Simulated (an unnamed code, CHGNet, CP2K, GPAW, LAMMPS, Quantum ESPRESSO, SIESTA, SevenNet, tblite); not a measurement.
# Quantum ESPRESSO on aqueous Cs+ and SO4 2-, 1.7 mol of salt per kg of water at 360 K (106 atoms): settings compared

How far do other settings of Quantum ESPRESSO move the forces in aqueous Cs+ and SO4 2-, 1.7 mol of salt per kg of water at 360 K (106 atoms)? One run of the same program serves as the yardstick.

Method: the method is named at each step, in Quantum ESPRESSO 7.5.

## (1) Starting point

The cell holds 106 atoms: 37 O, 1 S, 66 H and 2 Cs. Cell: a = 10.287 Å, b = 10.287 Å, c = 10.287 Å, α = 90.0°, β = 90.0°, γ = 90.0°. 33 H2O, 2 Cs+, 1 SO4 2- placed at random, at 1.46 g/cm³; overlaps pushed apart, then 10 ps at 420 K with Joung-Cheatham ions (J. Phys. Chem. B 112, 9020 (2008)); MMFF94 bonds, angles, torsions, charges and radii (Halgren, J. Comput. Chem. 17, 490 (1996)) in harmonic and 12-6 forms; SPC/E water (Berendsen, Grigera and Straatsma, J. Phys. Chem. 91, 6269 (1987)). Snapshot after 20 ps at 360 K and fixed volume.

The yardstick, on the same geometry:

| Quantity | Value |
| --- | --- |
| method | Kohn-Sham DFT, PBE, SSSP efficiency 1.3.0 pseudopotentials, plane waves (Quantum ESPRESSO 7.5); sssp-pbe-1.3.0-efficiency, cutoffs 60/480 Ry, Γ point |
| r.m.s. force component | 0.6778 eV/Å |
| longest force | 3.947 eV/Å |
| pressure | 0.31 GPa |
| gap (highest filled to lowest empty level) | 4.14 eV |
| time | 2.8 min on 2 MPI ranks of Arm Neoverse V2, shared host |
| CPU time | 5.6 min |

## (2) PBE+D3(BJ), sssp-1.3.0-efficiency, 60/480 Ry

Method: Kohn-Sham DFT, PBE+D3(BJ), SSSP efficiency 1.3.0 pseudopotentials, plane waves.

pw.in reads:

```
&control
  calculation = 'scf'
  pseudo_dir = './pseudo'
  outdir = './tmp'
  disk_io = 'none'
  tprnfor = .true.
  tstress = .true.
/
&system
  ibrav = 0
  nat = 106
  ntyp = 4
  ecutwfc = 60
  ecutrho = 480
  nosym = .true.
  occupations = 'smearing'
  smearing = 'fd'
  degauss = 0.003675
  vdw_corr = 'dft-d3'
  dftd3_version = 4
  dftd3_threebody = .false.
/
&electrons
  conv_thr = 5.3e-07
  electron_maxstep = 100
  mixing_beta = 0.4
  mixing_mode = 'plain'
  diagonalization = 'david'
/
ATOMIC_SPECIES
O 15.999 O.upf
S 32.060 S.upf
H 1.008 H.upf
Cs 132.905 Cs.upf
CELL_PARAMETERS angstrom
10.28660 0.00000 0.00000
0.00000 10.28660 0.00000
0.00000 0.00000 10.28660
ATOMIC_POSITIONS crystal
O 0.33369 0.81119 0.99038
S 0.20575 0.76501 0.02262
O 0.11230 0.86468 0.03966
O 0.16794 0.68239 0.91656
O 0.21565 0.68485 0.13646
O 0.57116 0.29467 0.50341
H 0.61995 0.29911 0.58738
H 0.51926 0.21252 0.50040
O 0.36006 0.00977 0.16509
H 0.35073 0.93655 0.10182
H 0.39256 0.97529 0.24998
O 0.51511 0.99864 0.40443
H 0.59788 0.00875 0.35446
H 0.53509 0.96700 0.49416
O 0.47986 0.51949 0.78450
H 0.40110 0.56598 0.75154
H 0.50433 0.55496 0.87164
O 0.23145 0.89382 0.50913
H 0.27875 0.83660 0.44637
H 0.25019 0.98696 0.48853
O 0.93977 0.35747 0.52226
H 0.89201 0.43678 0.55191
H 0.92161 0.34205 0.42801
O 0.32548 0.15986 0.50992
H 0.39542 0.11183 0.46246
H 0.31361 0.24767 0.46992
O 0.84745 0.10788 0.56247
H 0.88227 0.19424 0.53451
H 0.82662 0.05440 0.48400
O 0.80616 0.98278 0.32380
H 0.75802 0.02979 0.25364
H 0.89560 0.96084 0.29264
O 0.55480 0.04115 0.64686
H 0.51750 0.03241 0.73621
H 0.65160 0.04788 0.65268
O 0.28038 0.42162 0.43906
H 0.36937 0.46046 0.44383
H 0.22177 0.48095 0.38911
O 0.35312 0.72194 0.34089
H 0.41948 0.65281 0.35731
H 0.29470 0.69419 0.26832
O 0.53741 0.68990 0.01006
H 0.46228 0.75004 0.02380
H 0.53033 0.61470 0.07127
O 0.09063 0.55708 0.31356
H 0.01550 0.50017 0.28976
H 0.11908 0.60753 0.23548
O 0.76348 0.01102 0.01705
H 0.77971 0.91652 0.03307
H 0.84041 0.04995 0.97216
O 0.86312 0.44240 0.26413
H 0.79104 0.47024 0.32313
H 0.83006 0.43711 0.17286
O 0.72910 0.69314 0.38453
H 0.70576 0.78416 0.35960
H 0.81281 0.69354 0.43396
[... 46 atom lines left out ...]
H 0.38836 0.20955 0.91682
H 0.45382 0.33650 0.84754
Cs 0.01560 0.82526 0.76294
Cs 0.15880 0.29650 0.67854
K_POINTS gamma
```

Run with:

```console
$ OMP_NUM_THREADS=1 mpirun -np 2 pw.x -in pw.in > output.txt
```

Log:

```text
Program PWSCF
     gamma-point specific algorithms are used
     Parallelization info
     sticks:   dense  smooth     PW     G-vecs:    dense   smooth      PW
     Min        7213    3601    894               652251   230667   28870
     Max        7220    3608    895               652252   230668   28877
     Sum       14433    7209   1789              1304503   461335   57747
     bravais-lattice index     =            0
     lattice parameter (alat)  =      19.4389  a.u.
     unit-cell volume          =    7345.3443 (a.u.)^3
     number of atoms/cell      =          106
     number of atomic types    =            4
     number of electrons       =       312.00
     number of Kohn-Sham states=          187
     kinetic-energy cutoff     =      60.0000  Ry
     charge density cutoff     =     480.0000  Ry
     scf convergence threshold =      5.3E-07
     mixing beta               =       0.4000
     number of iterations used =            8  plain     mixing
     Exchange-correlation= SLA  PW   PBE  PBE
                           (   1   4   3   4   0   0   0)
     crystal axes: (cart. coord. in units of alat)
               a(1) = (   1.000000   0.000000   0.000000 )
               a(2) = (   0.000000   1.000000   0.000000 )
               a(3) = (   0.000000   0.000000   1.000000 )
     reciprocal axes: (cart. coord. in units 2 pi/alat)
               b(1) = (  1.000000  0.000000  0.000000 )
               b(2) = (  0.000000  1.000000  0.000000 )
               b(3) = (  0.000000  0.000000  1.000000 )
     PseudoPot. # 1 for O :
     Pseudo is Projector augmented-wave + core cor, Zval =  6.0
     PseudoPot. # 2 for S :
     Pseudo is Ultrasoft + core correction, Zval =  6.0
     PseudoPot. # 3 for H :
     Pseudo is Ultrasoft, Zval =  1.0
     PseudoPot. # 4 for Cs:
     Pseudo is Ultrasoft + core correction, Zval =  9.0
     atomic species   valence    mass     pseudopotential
     O                 6.00    15.99900     O ( 1.00)
     S                 6.00    32.06000     S ( 1.00)
     H                 1.00     1.00800     H ( 1.00)
     Cs                9.00   132.90500     Cs( 1.00)
     No symmetry found
   Cartesian axes
     --------------------------------------------
     DFT-D3 Dispersion Correction (no 3-body):
     --------------------------------------------
       Reference C6 values for interpolation:
         atom   Coordination number   C6
         H          0.912             6.05
         H          0.000            15.18
         O          0.000            31.01
         O          0.993            25.63
         O          1.989            20.74
         S          0.000           268.01
         S          0.995           261.99
         S          1.990           251.62
         Cs         0.000         18661.46
         Cs         0.991          1298.18
       Values used:
         atom   Coordination number  R0_AB[au]  C6      C8
         O          1.320            2.345     24.58    496.00
         S          5.087            3.128    251.62  12327.25
         O          2.054            2.345     20.79    419.59
         O          2.140            2.345     20.77    419.09
         O          1.181            2.345     25.25    509.46
         O          2.045            2.345     20.80    419.67
[...]
H          1.190            2.062      6.09     73.56
         Cs        15.547            4.778   1298.18 473131.84
         Cs        11.392            4.778   1298.18 473131.84
         Molecular C6 ( Ry / a.u.^6 ) =    170181.57
     number of k points=     1  Fermi-Dirac smearing, width (Ry)=  0.0037
                       cart. coord. in units 2pi/alat
        k(    1) = (   0.0000000   0.0000000   0.0000000), wk =   2.0000000
     Dense  grid:   652252 G-vectors     FFT dimensions: ( 135, 135, 135)
     Smooth grid:   230668 G-vectors     FFT dimensions: (  96,  96,  96)
     Initial potential from superposition of free atoms
     starting charge     311.9205, renormalised to     312.0000
     Starting wfcs are  244 randomized atomic wfcs
     Self-consistent Calculation
     iteration #  1     ecut=    60.00 Ry     beta= 0.40
     total energy              =   -1768.67097668 Ry
     estimated scf accuracy    <      12.95779337 Ry
     iteration #  2     ecut=    60.00 Ry     beta= 0.40
     total energy              =   -1771.59552910 Ry
     estimated scf accuracy    <       0.62926771 Ry
     iteration #  3     ecut=    60.00 Ry     beta= 0.40
     total energy              =   -1771.55801691 Ry
     estimated scf accuracy    <       0.27860985 Ry
     iteration #  4     ecut=    60.00 Ry     beta= 0.40
     total energy              =   -1771.58650831 Ry
     estimated scf accuracy    <       0.07940548 Ry
     iteration #  5     ecut=    60.00 Ry     beta= 0.40
     total energy              =   -1771.59105212 Ry
     estimated scf accuracy    <       0.00637078 Ry
     iteration #  6     ecut=    60.00 Ry     beta= 0.40
     total energy              =   -1771.59348747 Ry
     estimated scf accuracy    <       0.00057580 Ry
     iteration #  7     ecut=    60.00 Ry     beta= 0.40
     total energy              =   -1771.59364734 Ry
     estimated scf accuracy    <       0.00004755 Ry
     iteration #  8     ecut=    60.00 Ry     beta= 0.40
     total energy              =   -1771.59365532 Ry
     estimated scf accuracy    <       0.00000675 Ry
     iteration #  9     ecut=    60.00 Ry     beta= 0.40
     total energy              =   -1771.59365793 Ry
     estimated scf accuracy    <       0.00000061 Ry
     iteration # 10     ecut=    60.00 Ry     beta= 0.40
     End of self-consistent calculation
          k = 0.0000 0.0000 0.0000 ( 28874 PWs)   bands (ev):
   -26.2873 -22.1899 -21.6738 -21.5298 -20.7955 -20.7001 -20.5824 -20.5719
   -20.4292 -20.3673 -20.3361 -20.3278 -20.2866 -20.2430 -20.1613 -20.1293
   -20.1147 -20.0183 -19.9467 -19.8827 -19.8487 -19.7946 -19.7803 -19.7219
   -19.7161 -19.6438 -19.5433 -19.4854 -19.4397 -19.3061 -19.1951 -19.1623
   -19.1442 -19.0941 -19.0580 -18.9834 -18.9528 -18.9262 -18.8299 -11.4798
    -9.9084  -9.7946  -9.6246  -8.9639  -8.8869  -8.7940  -8.6975  -8.6658
[...]
4.8730   4.9821   5.2203   5.5362   5.5971   5.6665   5.7651   5.9004
     6.0784   6.1484   6.1565   6.2580   6.3135   6.4228   6.5707   6.6105
     6.6445   6.7183   6.8596   6.8649   6.9489   7.0702   7.1067   7.2528
     7.3610   7.3796   7.5645
     the Fermi energy is     1.5298 ev
!    total energy              =   -1771.59365832 Ry
     estimated scf accuracy    <       0.00000003 Ry
     smearing contrib. (-TS)   =      -0.00000000 Ry
     internal energy E=F+TS    =   -1771.59365832 Ry
     The total energy is F=E-TS. E is the sum of the following terms:
     one-electron contribution =   -1122.11946437 Ry
     hartree contribution      =     677.09024583 Ry
     xc contribution           =    -392.19781345 Ry
     ewald contribution        =    -582.34668805 Ry
     DFT-D3 Dispersion         =      -0.34348823 Ry
     one-center paw contrib.   =    -351.67645005 Ry
     convergence has been achieved in  10 iterations
     Forces acting on atoms (cartesian axes, Ry/au):
     atom    1 type  1   force =     0.07113817    0.10410433   -0.01395916
     atom    2 type  2   force =     0.07879091   -0.08280437   -0.03639305
     atom    3 type  1   force =    -0.09998126    0.11463675    0.02005894
     atom    4 type  1   force =    -0.04362374   -0.08252486   -0.07409382
     atom    5 type  1   force =    -0.01311202   -0.04874144    0.10655491
     atom    6 type  1   force =     0.02033210   -0.01326525    0.03138867
[...]
atom  104 type  3   force =    -0.03617693   -0.01167198    0.00977890
     atom  105 type  4   force =    -0.04697674    0.03585731   -0.04458100
     atom  106 type  4   force =     0.00342261   -0.00642828    0.00391063
     Total force =     0.469820     Total SCF correction =     0.000387
     Computing stress (Cartesian axis) and pressure
          total   stress  (Ry/bohr**3)                   (kbar)     P=       -4.07
  -0.00000643  -0.00003157   0.00001429           -0.95       -4.64        2.10
  -0.00003157  -0.00010250   0.00003660           -4.64      -15.08        5.38
   0.00001429   0.00003660   0.00002602            2.10        5.38        3.83
     Message from routine punch:
     Nothing written, as per user request (disk_io='none')
```

Wall time 2.8 min (2 MPI ranks of Arm Neoverse V2, shared host); peak memory 2.7 GiB; 5.7 min of CPU time.

Banners, paths, timers and routine set-up lines are dropped from the logs unmarked, and long logs keep their key lines alone; longer cuts are marked.

Numbers from this run, and their distance from the reference:

```yaml
r_m_s_force_component: 0.6774 eV/Å
r_m_s_difference_of_force_components: 4.624 meV/Å
longest_difference_of_force_vectors: 20.39 meV/Å
force_difference_over_r_m_s_force: 0.6822 %
slope_of_forces_against_the_reference_s: 0.9994
correlation_of_force_components: 1
spacing_of_highest_filled_and_lowest_empty_level: 4.14 eV
gap_difference: 0 eV
pressure: -0.4067 GPa
pressure_difference: -0.7167 GPa
```

Length of the force difference by element (eV/Å):

```tsv
element	atoms	mean	most
Cs	2	0.018	0.020
H	66	0.0055	0.011
O	37	0.0091	0.016
S	1	0.020	0.020
```

Levels nearest the highest filled one (eV from it): -0.71, -0.66, -0.54, -0.48, -0.38, -0.37, -0.27, -0.24, -0.20, -0.20, -0.16, 0.00, 4.14, 5.60, 5.81, 5.85, 6.07, 6.18, 6.42, 6.73, 6.80, 6.87, 6.96, 7.10.

The surroundings of S2, the only S atom, nearest first, numbered as they follow in the input and with coordinates relative to it.

```tsv
atom	x	y	z	distance (Å)	bonds	Fx	Fy	Fz (eV/Å)
S2	0.00	0.00	0.00	0.00	4	2.03	-2.13	-0.94
O3	-0.96	1.03	0.18	1.42	2	-2.57	2.95	0.52
O5	0.10	-0.82	1.17	1.44	1	-0.34	-1.25	2.74
O4	-0.39	-0.85	-1.09	1.44	2	-1.12	-2.12	-1.91
O1	1.32	0.48	-0.33	1.44	1	1.83	2.68	-0.36
H58	-2.37	0.07	0.29	2.39	1	-0.88	-0.59	0.51
H10	1.49	1.76	0.81	2.45	1	0.19	0.43	0.66
H71	0.71	-2.30	0.86	2.56	1	-0.40	-0.69	-0.66
H73	-1.34	1.34	1.77	2.60	1	0.19	1.18	0.76
H43	2.64	-0.15	0.01	2.64	1	0.49	-1.08	0.04
```

Forces lie 0.68 % from the reference's, at 1.0 times its CPU time.

Left out of this page: QE PBE, sssp-1.3.0-efficiency, 60/30 Ry (killed or ended with an error).

## (3) What came out

```yaml
force_difference_from_the_reference: QE PBE+D3(BJ), sssp-1.3.0-efficiency, 60/480 Ry, 0.68 %
its_cpu_time: 5.7 min
```

In words: In the reference's own program, potentials and cutoffs, a change of model alone moves forces by 0.68 % (QE PBE+D3(BJ), sssp-1.3.0-efficiency, 60/480 Ry). The reference's pressure holds the uncorrected Pulay stress of its 60 Ry basis, so small pressure differences, and their order, may be the reference's own error. The network of contacts between molecules at the start is that of the classical potential that made the cell, and needn't be the one that DFT or experiment would give. The concentration wasn't checked against solubility and may exceed it. The reference's PBE has no dispersion term, which matters for the binding between molecules or layers. The density was typed from a rule of thumb and may lie off the real one at this temperature. The electronic-structure runs sample only Γ, in a cell whose shortest periodic width is 10 Å. Spin–orbit coupling is left out, which matters for the levels of the heavy elements.

[Also dropped from logs without a mark: logging warnings of Python, and SIESTA's first energy breakdown and zero terms.]

[Logs are printed without paths, hosts, clocks, repeated set-up lines and the standing remarks that a program may print on its own settings, such as how far it seeks lower states.]

[Hosts, paths, dates, database ids (printed as entryN), source tags and the programs' standing remarks are cut or masked in the printed files.]

[The MMFF94 radii named for the starting cell were scaled by 0.96; in molecules described by MMFF94, hydrogen bound to N, O or S took a small fixed 12-6 site in their place.]
